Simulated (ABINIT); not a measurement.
## MgO (P6_3mc): G0W0 with ABINIT, start to end

Wanted: ground state, empty states, screening and self-energy for MgO (P6_3mc).

Main program and level: ABINIT 10.8.3; PBEsol and many-body steps on it, plane waves.

Report form: the programs' logs are mostly left out.

### Step 1. The starting structure

Symmetry: P6_3mc, No. 186, hexagonal system. Conventional cell: a = 3.308 Å, b = 3.308 Å, c = 4.983 Å, α = 90.00°, β = 90.00°, γ = 120.00°. Mg has 4 O at 1.97 to 1.99 Å nearest. O has 4 Mg at 1.97 to 1.99 Å nearest. Farther neighbours and most contacts between anions are not listed.

The cell and positions are those that the Materials Project relaxed with its own functionals (PBE, PBE+U or r2SCAN), kept fixed. This is not the form that MgO usually takes at ambient conditions.

### Step 2. Ground state

This step: ABINIT 10.8.3; DFT, PBEsol, plane waves, norm-conserving pseudopotentials.

The ground-state density comes first.

run.abi

```
acell 3*1.0 Angstrom
rprim 
  3.307786986490 0.000000000027 0.000000000000
  -1.653893493269 2.864627560595 0.000000000000
  0.000000000000 0.000000000000 4.982881670000
ntypat 2
znucl 12 8
natom 4
typat 1 1 2 2
xred 
  0.333333333333 0.666666666667 0.002159740000
  0.666666666667 0.333333333333 0.502159740000
  0.333333333333 0.666666666667 0.402440260000
  0.666666666667 0.333333333333 0.902440260000
pp_dirpath "pseudos"
pseudos "Mg.upf, O.upf"
ecut 38
ngkpt 6 6 4
nshiftk 1
shiftk 0 0 0
kptopt 1
chksymbreak 0
nband 22
occopt 1
tolvrs 1e-10
nstep 60
prtwf 0
optforces 0
optstress 0
indata_prefix "in"
outdata_prefix "out"
tmpdata_prefix "tmp"
```

Command:

```sh
$ OMP_NUM_THREADS=1 mpirun -n 4 abinit run.abi > log
```

Wall time 17 s (4 MPI ranks of Arm Neoverse V2, shared host); peak memory 0.31 GiB; 66 s of CPU time.

This step gave:

| Quantity | Value |
| --- | --- |
| total energy | -4130.8673 eV |
| gap | 3.365 eV |
| k of the valence top | 0, 0, 0 |
| k of the conduction bottom | 0, 0, 0 |
| least direct gap | 3.365 eV |

The gap is direct, at Γ.

### Step 3. Bands along the symmetry lines

Levels along a band path, at the cheap level, show where the edges lie and whether the meshes to come will hold them.

run.abi

```
acell 3*1.0 Angstrom
rprim 
  3.307786986490 0.000000000027 0.000000000000
  -1.653893493269 2.864627560595 0.000000000000
  0.000000000000 0.000000000000 4.982881670000
ntypat 2
znucl 12 8
natom 4
typat 1 1 2 2
xred 
  0.333333333333 0.666666666667 0.002159740000
  0.666666666667 0.333333333333 0.502159740000
  0.333333333333 0.666666666667 0.402440260000
  0.666666666667 0.333333333333 0.902440260000
pp_dirpath "pseudos"
pseudos "Mg.upf, O.upf"
ecut 38
iscf -2
irdden 1
kptopt 0
nkpt 75
kpt 
  0.00000000 0.00000000 0.00000000
  0.06250000 0.00000000 0.00000000
  0.12500000 0.00000000 0.00000000
  0.18750000 0.00000000 0.00000000
  0.25000000 0.00000000 0.00000000
  0.31250000 0.00000000 0.00000000
  0.37500000 0.00000000 0.00000000
  0.43750000 0.00000000 0.00000000
  0.50000000 0.00000000 0.00000000
  0.47916667 0.04166667 0.00000000
  0.45833333 0.08333333 0.00000000
  0.43750000 0.12500000 0.00000000
  0.41666666 0.16666666 0.00000000
  0.39583333 0.20833333 0.00000000
  0.37500000 0.25000000 0.00000000
  0.35416666 0.29166666 0.00000000
  0.33333333 0.33333333 0.00000000
  0.29166666 0.29166666 0.00000000
  0.25000000 0.25000000 0.00000000
  0.20833333 0.20833333 0.00000000
  0.16666666 0.16666666 0.00000000
  0.12500000 0.12500000 0.00000000
  0.08333333 0.08333333 0.00000000
  0.04166667 0.04166667 0.00000000
  0.00000000 0.00000000 0.00000000
  0.00000000 0.00000000 0.06250000
  0.00000000 0.00000000 0.12500000
  0.00000000 0.00000000 0.18750000
  0.00000000 0.00000000 0.25000000
  0.00000000 0.00000000 0.31250000
  0.00000000 0.00000000 0.37500000
  0.00000000 0.00000000 0.43750000
  0.00000000 0.00000000 0.50000000
  0.06250000 0.00000000 0.50000000
  0.12500000 0.00000000 0.50000000
  0.18750000 0.00000000 0.50000000
  0.25000000 0.00000000 0.50000000
  0.31250000 0.00000000 0.50000000
  0.37500000 0.00000000 0.50000000
  0.43750000 0.00000000 0.50000000
  0.50000000 0.00000000 0.50000000
  0.47916667 0.04166667 0.50000000
  0.45833333 0.08333333 0.50000000
  0.43750000 0.12500000 0.50000000
  0.41666666 0.16666666 0.50000000
  0.39583333 0.20833333 0.50000000
  0.37500000 0.25000000 0.50000000
  0.35416666 0.29166666 0.50000000
  0.33333333 0.33333333 0.50000000
  0.29166666 0.29166666 0.50000000
  0.25000000 0.25000000 0.50000000
  0.20833333 0.20833333 0.50000000
  0.16666666 0.16666666 0.50000000
  0.12500000 0.12500000 0.50000000
  0.08333333 0.08333333 0.50000000
  0.04166667 0.04166667 0.50000000
  0.00000000 0.00000000 0.50000000
  0.50000000 0.00000000 0.50000000
  0.50000000 0.00000000 0.43750000
  0.50000000 0.00000000 0.37500000
  0.50000000 0.00000000 0.31250000
  0.50000000 0.00000000 0.25000000
  0.50000000 0.00000000 0.18750000
  0.50000000 0.00000000 0.12500000
  0.50000000 0.00000000 0.06250000
  0.50000000 -0.00000000 0.00000000
  0.33333333 0.33333333 0.50000000
  0.33333333 0.33333333 0.43750000
  0.33333333 0.33333333 0.37500000
  0.33333333 0.33333333 0.31250000
  0.33333333 0.33333333 0.25000000
  0.33333333 0.33333333 0.18750000
  0.33333333 0.33333333 0.12500000
  0.33333333 0.33333333 0.06250000
  0.33333333 0.33333333 0.00000000
istwfk *1
nband 27
nbdbuf 6
tolwfr 1e-07
nstep 50
prtwf 0
prtvol 0
indata_prefix "in"
outdata_prefix "out"
tmpdata_prefix "tmp"
```

Elapsed: 20 s, on 4 MPI ranks; peak memory 0.36 GiB; 78 s of CPU time.

Numbers from this step:

```yaml
gap: 3.365 eV
k_of_the_valence_top: 0, 0, 0
k_of_the_conduction_bottom: 0, 0, 0
least_direct_gap: 3.365 eV
```

The gap is 3.365 eV, as in the run before at this level.

The electronic bands at the labelled points (eV, zero at the top of the highest filled band):

```tsv
point	band 13	band 14	band 15	band 16	band 17	band 18	band 19	band 20
Γ	-0.79	-0.44	-0.44	0.00	3.36	8.42	10.22	14.00
halfway	-1.51	-1.09	-0.46	-0.24	5.46	9.17	9.94	11.09
M	-1.78	-1.32	-0.84	-0.52	7.62	7.97	9.11	10.66
halfway	-1.72	-1.56	-0.93	-0.87	7.89	8.19	9.31	10.60
K	-1.97	-1.30	-1.23	-1.23	8.14	8.22	10.05	10.05
halfway	-1.81	-1.07	-0.65	-0.33	5.96	9.04	10.32	10.62
Γ	-0.79	-0.44	-0.44	0.00	3.36	8.42	10.22	14.00
halfway	-0.74	-0.74	-0.50	-0.50	4.26	7.48	11.22	14.05
A	-0.62	-0.62	-0.62	-0.62	5.88	5.88	13.10	13.10
halfway	-0.81	-0.81	-0.79	-0.79	6.79	6.79	11.47	11.47
L	-0.95	-0.95	-0.73	-0.73	7.24	7.24	10.69	10.69
halfway	-1.55	-1.55	-0.48	-0.48	7.71	7.71	10.38	10.38
H	-2.14	-2.14	-0.39	-0.39	8.33	8.33	9.81	9.81
halfway	-1.08	-1.08	-0.65	-0.65	7.04	7.04	11.22	11.22
A	-0.62	-0.62	-0.62	-0.62	5.88	5.88	13.10	13.10
jump to L	-0.95	-0.95	-0.73	-0.73	7.24	7.24	10.69	10.69
halfway	-1.36	-1.22	-0.65	-0.59	7.34	7.52	10.05	10.73
M	-1.78	-1.32	-0.84	-0.52	7.62	7.97	9.11	10.66
jump to H	-2.14	-2.14	-0.39	-0.39	8.33	8.33	9.81	9.81
halfway	-2.41	-1.57	-0.72	-0.72	8.21	8.31	9.93	9.93
K	-1.97	-1.30	-1.23	-1.23	8.14	8.22	10.05	10.05
```

### Step 4. Empty states on the mesh, 3×3×4 mesh, 186 bands

The sums over transitions need many empty states on a uniform mesh; this step solves for them.

run.abi

```
acell 3*1.0 Angstrom
rprim 
  3.307786986490 0.000000000027 0.000000000000
  -1.653893493269 2.864627560595 0.000000000000
  0.000000000000 0.000000000000 4.982881670000
ntypat 2
znucl 12 8
natom 4
typat 1 1 2 2
xred 
  0.333333333333 0.666666666667 0.002159740000
  0.666666666667 0.333333333333 0.502159740000
  0.333333333333 0.666666666667 0.402440260000
  0.666666666667 0.333333333333 0.902440260000
pp_dirpath "pseudos"
pseudos "Mg.upf, O.upf"
ecut 38
ngkpt 3 3 4
nshiftk 1
shiftk 0 0 0
kptopt 1
chksymbreak 0
irdden 1
istwfk *1
nband 186
prtvol 0
optdriver 6
gwr_task "HDIAGO"
paral_kgb 0
occopt 1
indata_prefix "in"
outdata_prefix "out"
tmpdata_prefix "tmp"
```

The job ended after 1.7 min (4 MPI ranks; peak memory 3 GiB).

This step gave:

```yaml
gap: 3.365 eV
k_of_the_valence_top: 0, 0, 0
k_of_the_conduction_bottom: 0, 0, 0
least_direct_gap: 3.365 eV
k_points_computed: 9
lowest_point_of_the_top_converged_band_above_the_valence_top: 122.0143 eV
```

On this mesh the gap is 3.365 eV.

### Step 5. Screening, 3×3×4 mesh, 178 bands, screening to 179.6 eV

The RPA dielectric matrix is built and inverted for each q.

This step: RPA screening on PBEsol, plane waves, norm-conserving pseudopotentials.

run.abi: that of step 4 with these lines changed.

```diff
@@ -22,10 +22,11 @@
 chksymbreak 0
-irdden 1
 istwfk *1
-nband 186
-prtvol 0
-optdriver 6
-gwr_task "HDIAGO"
-paral_kgb 0
 occopt 1
+irdwfk 1
+optdriver 3
+nband 178
+ecuteps 6.6
+inclvkb 2
+awtr 1
+symchi 1
 indata_prefix "in"
```

Elapsed: 53 s, on 4 MPI ranks; peak memory 1.1 GiB.

Numbers from this step:

```
ε∞ with local fields, on this mesh, along the program's q direction : 3.074
the same without local fields                                       : 3.322
plasma frequency                                                    : 30.57 eV
plane waves in the screening matrix                                 : 263
```

Local fields lower ε∞ by 7 %. On a Γ-centred mesh this coarse the value itself is usually too large, while a short band sum pulls it down.

### Step 6. Self-energy, 3×3×4 mesh, 178 bands, screening to 179.6 eV

The self-energy is evaluated for the states that the input lists, and the levels follow from it, in one-shot runs by the linearised quasiparticle equation.

This step: G0W0 on PBEsol, plane waves, norm-conserving pseudopotentials.

run.abi: that of step 5 with these lines changed.

```diff
@@ -25,8 +25,31 @@
 irdwfk 1
-optdriver 3
+optdriver 4
 nband 178
+gwcalctyp 0
+ecutsigx 38
+symsigma 1
+nkptgw 9
+kptgw 
+  0.0000000000 0.0000000000 0.0000000000
+  0.3333333333 0.0000000000 0.0000000000
+  0.3333333333 0.3333333333 0.0000000000
+  0.0000000000 0.0000000000 0.2500000000
+  0.3333333333 0.0000000000 0.2500000000
+  0.3333333333 0.3333333333 0.2500000000
+  0.0000000000 0.0000000000 0.5000000000
+  0.3333333333 0.0000000000 0.5000000000
+  0.3333333333 0.3333333333 0.5000000000
+bdgw 
+  11 30
+  11 30
+  11 30
+  11 30
+  11 30
+  11 30
+  11 30
+  11 30
+  11 30
 ecuteps 6.6
-inclvkb 2
-awtr 1
-symchi 1
+irdscr 1
+ppmodel 1
 indata_prefix "in"
```

The job ended after 5.8 min (4 MPI ranks; peak memory 1.3 GiB).

Numbers from this step:

```
G0W0 gap on the mesh                         : 5.389 eV
starting gap on the mesh                     : 3.365 eV
k of the valence top                         : 0, 0, 0
k of the conduction bottom                   : 0, 0, 0
Z at the valence top                         : 0.794
Z at the conduction bottom                   : 0.857
least direct G0W0 gap on the computed points : 5.389 eV
```

The gap on the mesh goes from 3.36 eV to 5.39 eV, a correction of +2.02 eV.

Limits: finite bands, cutoff and mesh; coarse k mesh. v1 is the top filled band, c1 the lowest empty one. Levels before and after the correction, in eV, zero at the valence-band top of each column:

```tsv
	conduction bottom	valence top
Kohn-Sham	3.36	0.00
G0W0	5.39	0.00
```

```tsv
	level	energy (eV)
Kohn-Sham	Γ v4	-0.788
Kohn-Sham	Γ v3-v2	-0.445
Kohn-Sham	Γ v1	0.000
Kohn-Sham	Γ c1	3.365
Kohn-Sham	Γ c2	8.419
Kohn-Sham	Γ c3	10.216
Kohn-Sham	Γ c4	14.004
G0W0	Γ v4	-0.988
G0W0	Γ v3-v2	-0.590
G0W0	Γ v1	0.000
G0W0	Γ c1	5.389
G0W0	Γ c2	10.779
G0W0	Γ c3	12.909
G0W0	Γ c4	16.522
```

### Step 7. Where the time went

Times are wall times on 4 MPI ranks of Arm Neoverse V2, shared host, good to a factor of about two.

```tsv
step	time	share	memory (GiB)
ground state	17 s	3 %	0.31
bands along the symmetry lines	20 s	4 %	0.36
empty states on the mesh	1.7 min	19 %	3.0
screening	53 s	10 %	1.1
self-energy	5.8 min	64 %	1.3
```

### Step 8. What came out

| Property | Result |
| --- | --- |
| PBEsol gap | 3.36 eV, direct |
| G0W0 gap on the mesh | 5.39 eV |
| GW settings | 3×3×4 mesh, 178 bands, screening to 179.6 eV, Godby-Needs plasmon pole |
| known limits | not at the basis limit; coarse k mesh |

**Reading.** G0W0 moves the gap on the mesh from 3.36 eV to 5.39 eV (+2.02 eV), with Z of 0.79 and 0.86 at the edges. Local fields lower the RPA ε∞ on this mesh from 3.32 to 3.07; a Γ-centred mesh this coarse tends to raise both, most where the direct gap is narrow, while a short band sum lowers them. The dearest step here is «self-energy». Bands and cutoff are finite, so the gap is not at the basis limit. The miss can reach some tenths of an eV and take either sign; the mesh is an error of its own. The 3×3×4 mesh is coarse for this cell, which bears on the long-range parts of exchange and screening.

[Paths, hosts, dates, memory and timing lines, banners, echoed tables and standing remarks are left out of the program output.]

[Logs are printed without paths, hosts, clocks, repeated set-up lines and the standing remarks that a program may print on its own settings, such as how far it seeks lower states.]

[Runs of the session that timed out or met a known fault of the program may be left out.]

[Hosts, paths, dates, database ids (printed as entryN), source tags and the programs' standing remarks are cut or masked in the printed files.]

[G0W0 gaps are taken among the corrected bands and points alone; a level outside them can change the order at an edge.]

[Where the unnamed code stands beside ABINIT at settings called matched, ABINIT's density can come from a denser mesh and the files from another edition; pairs whose starting gaps differed by over 0.03 eV were left out, so agreement reads better than it is.]
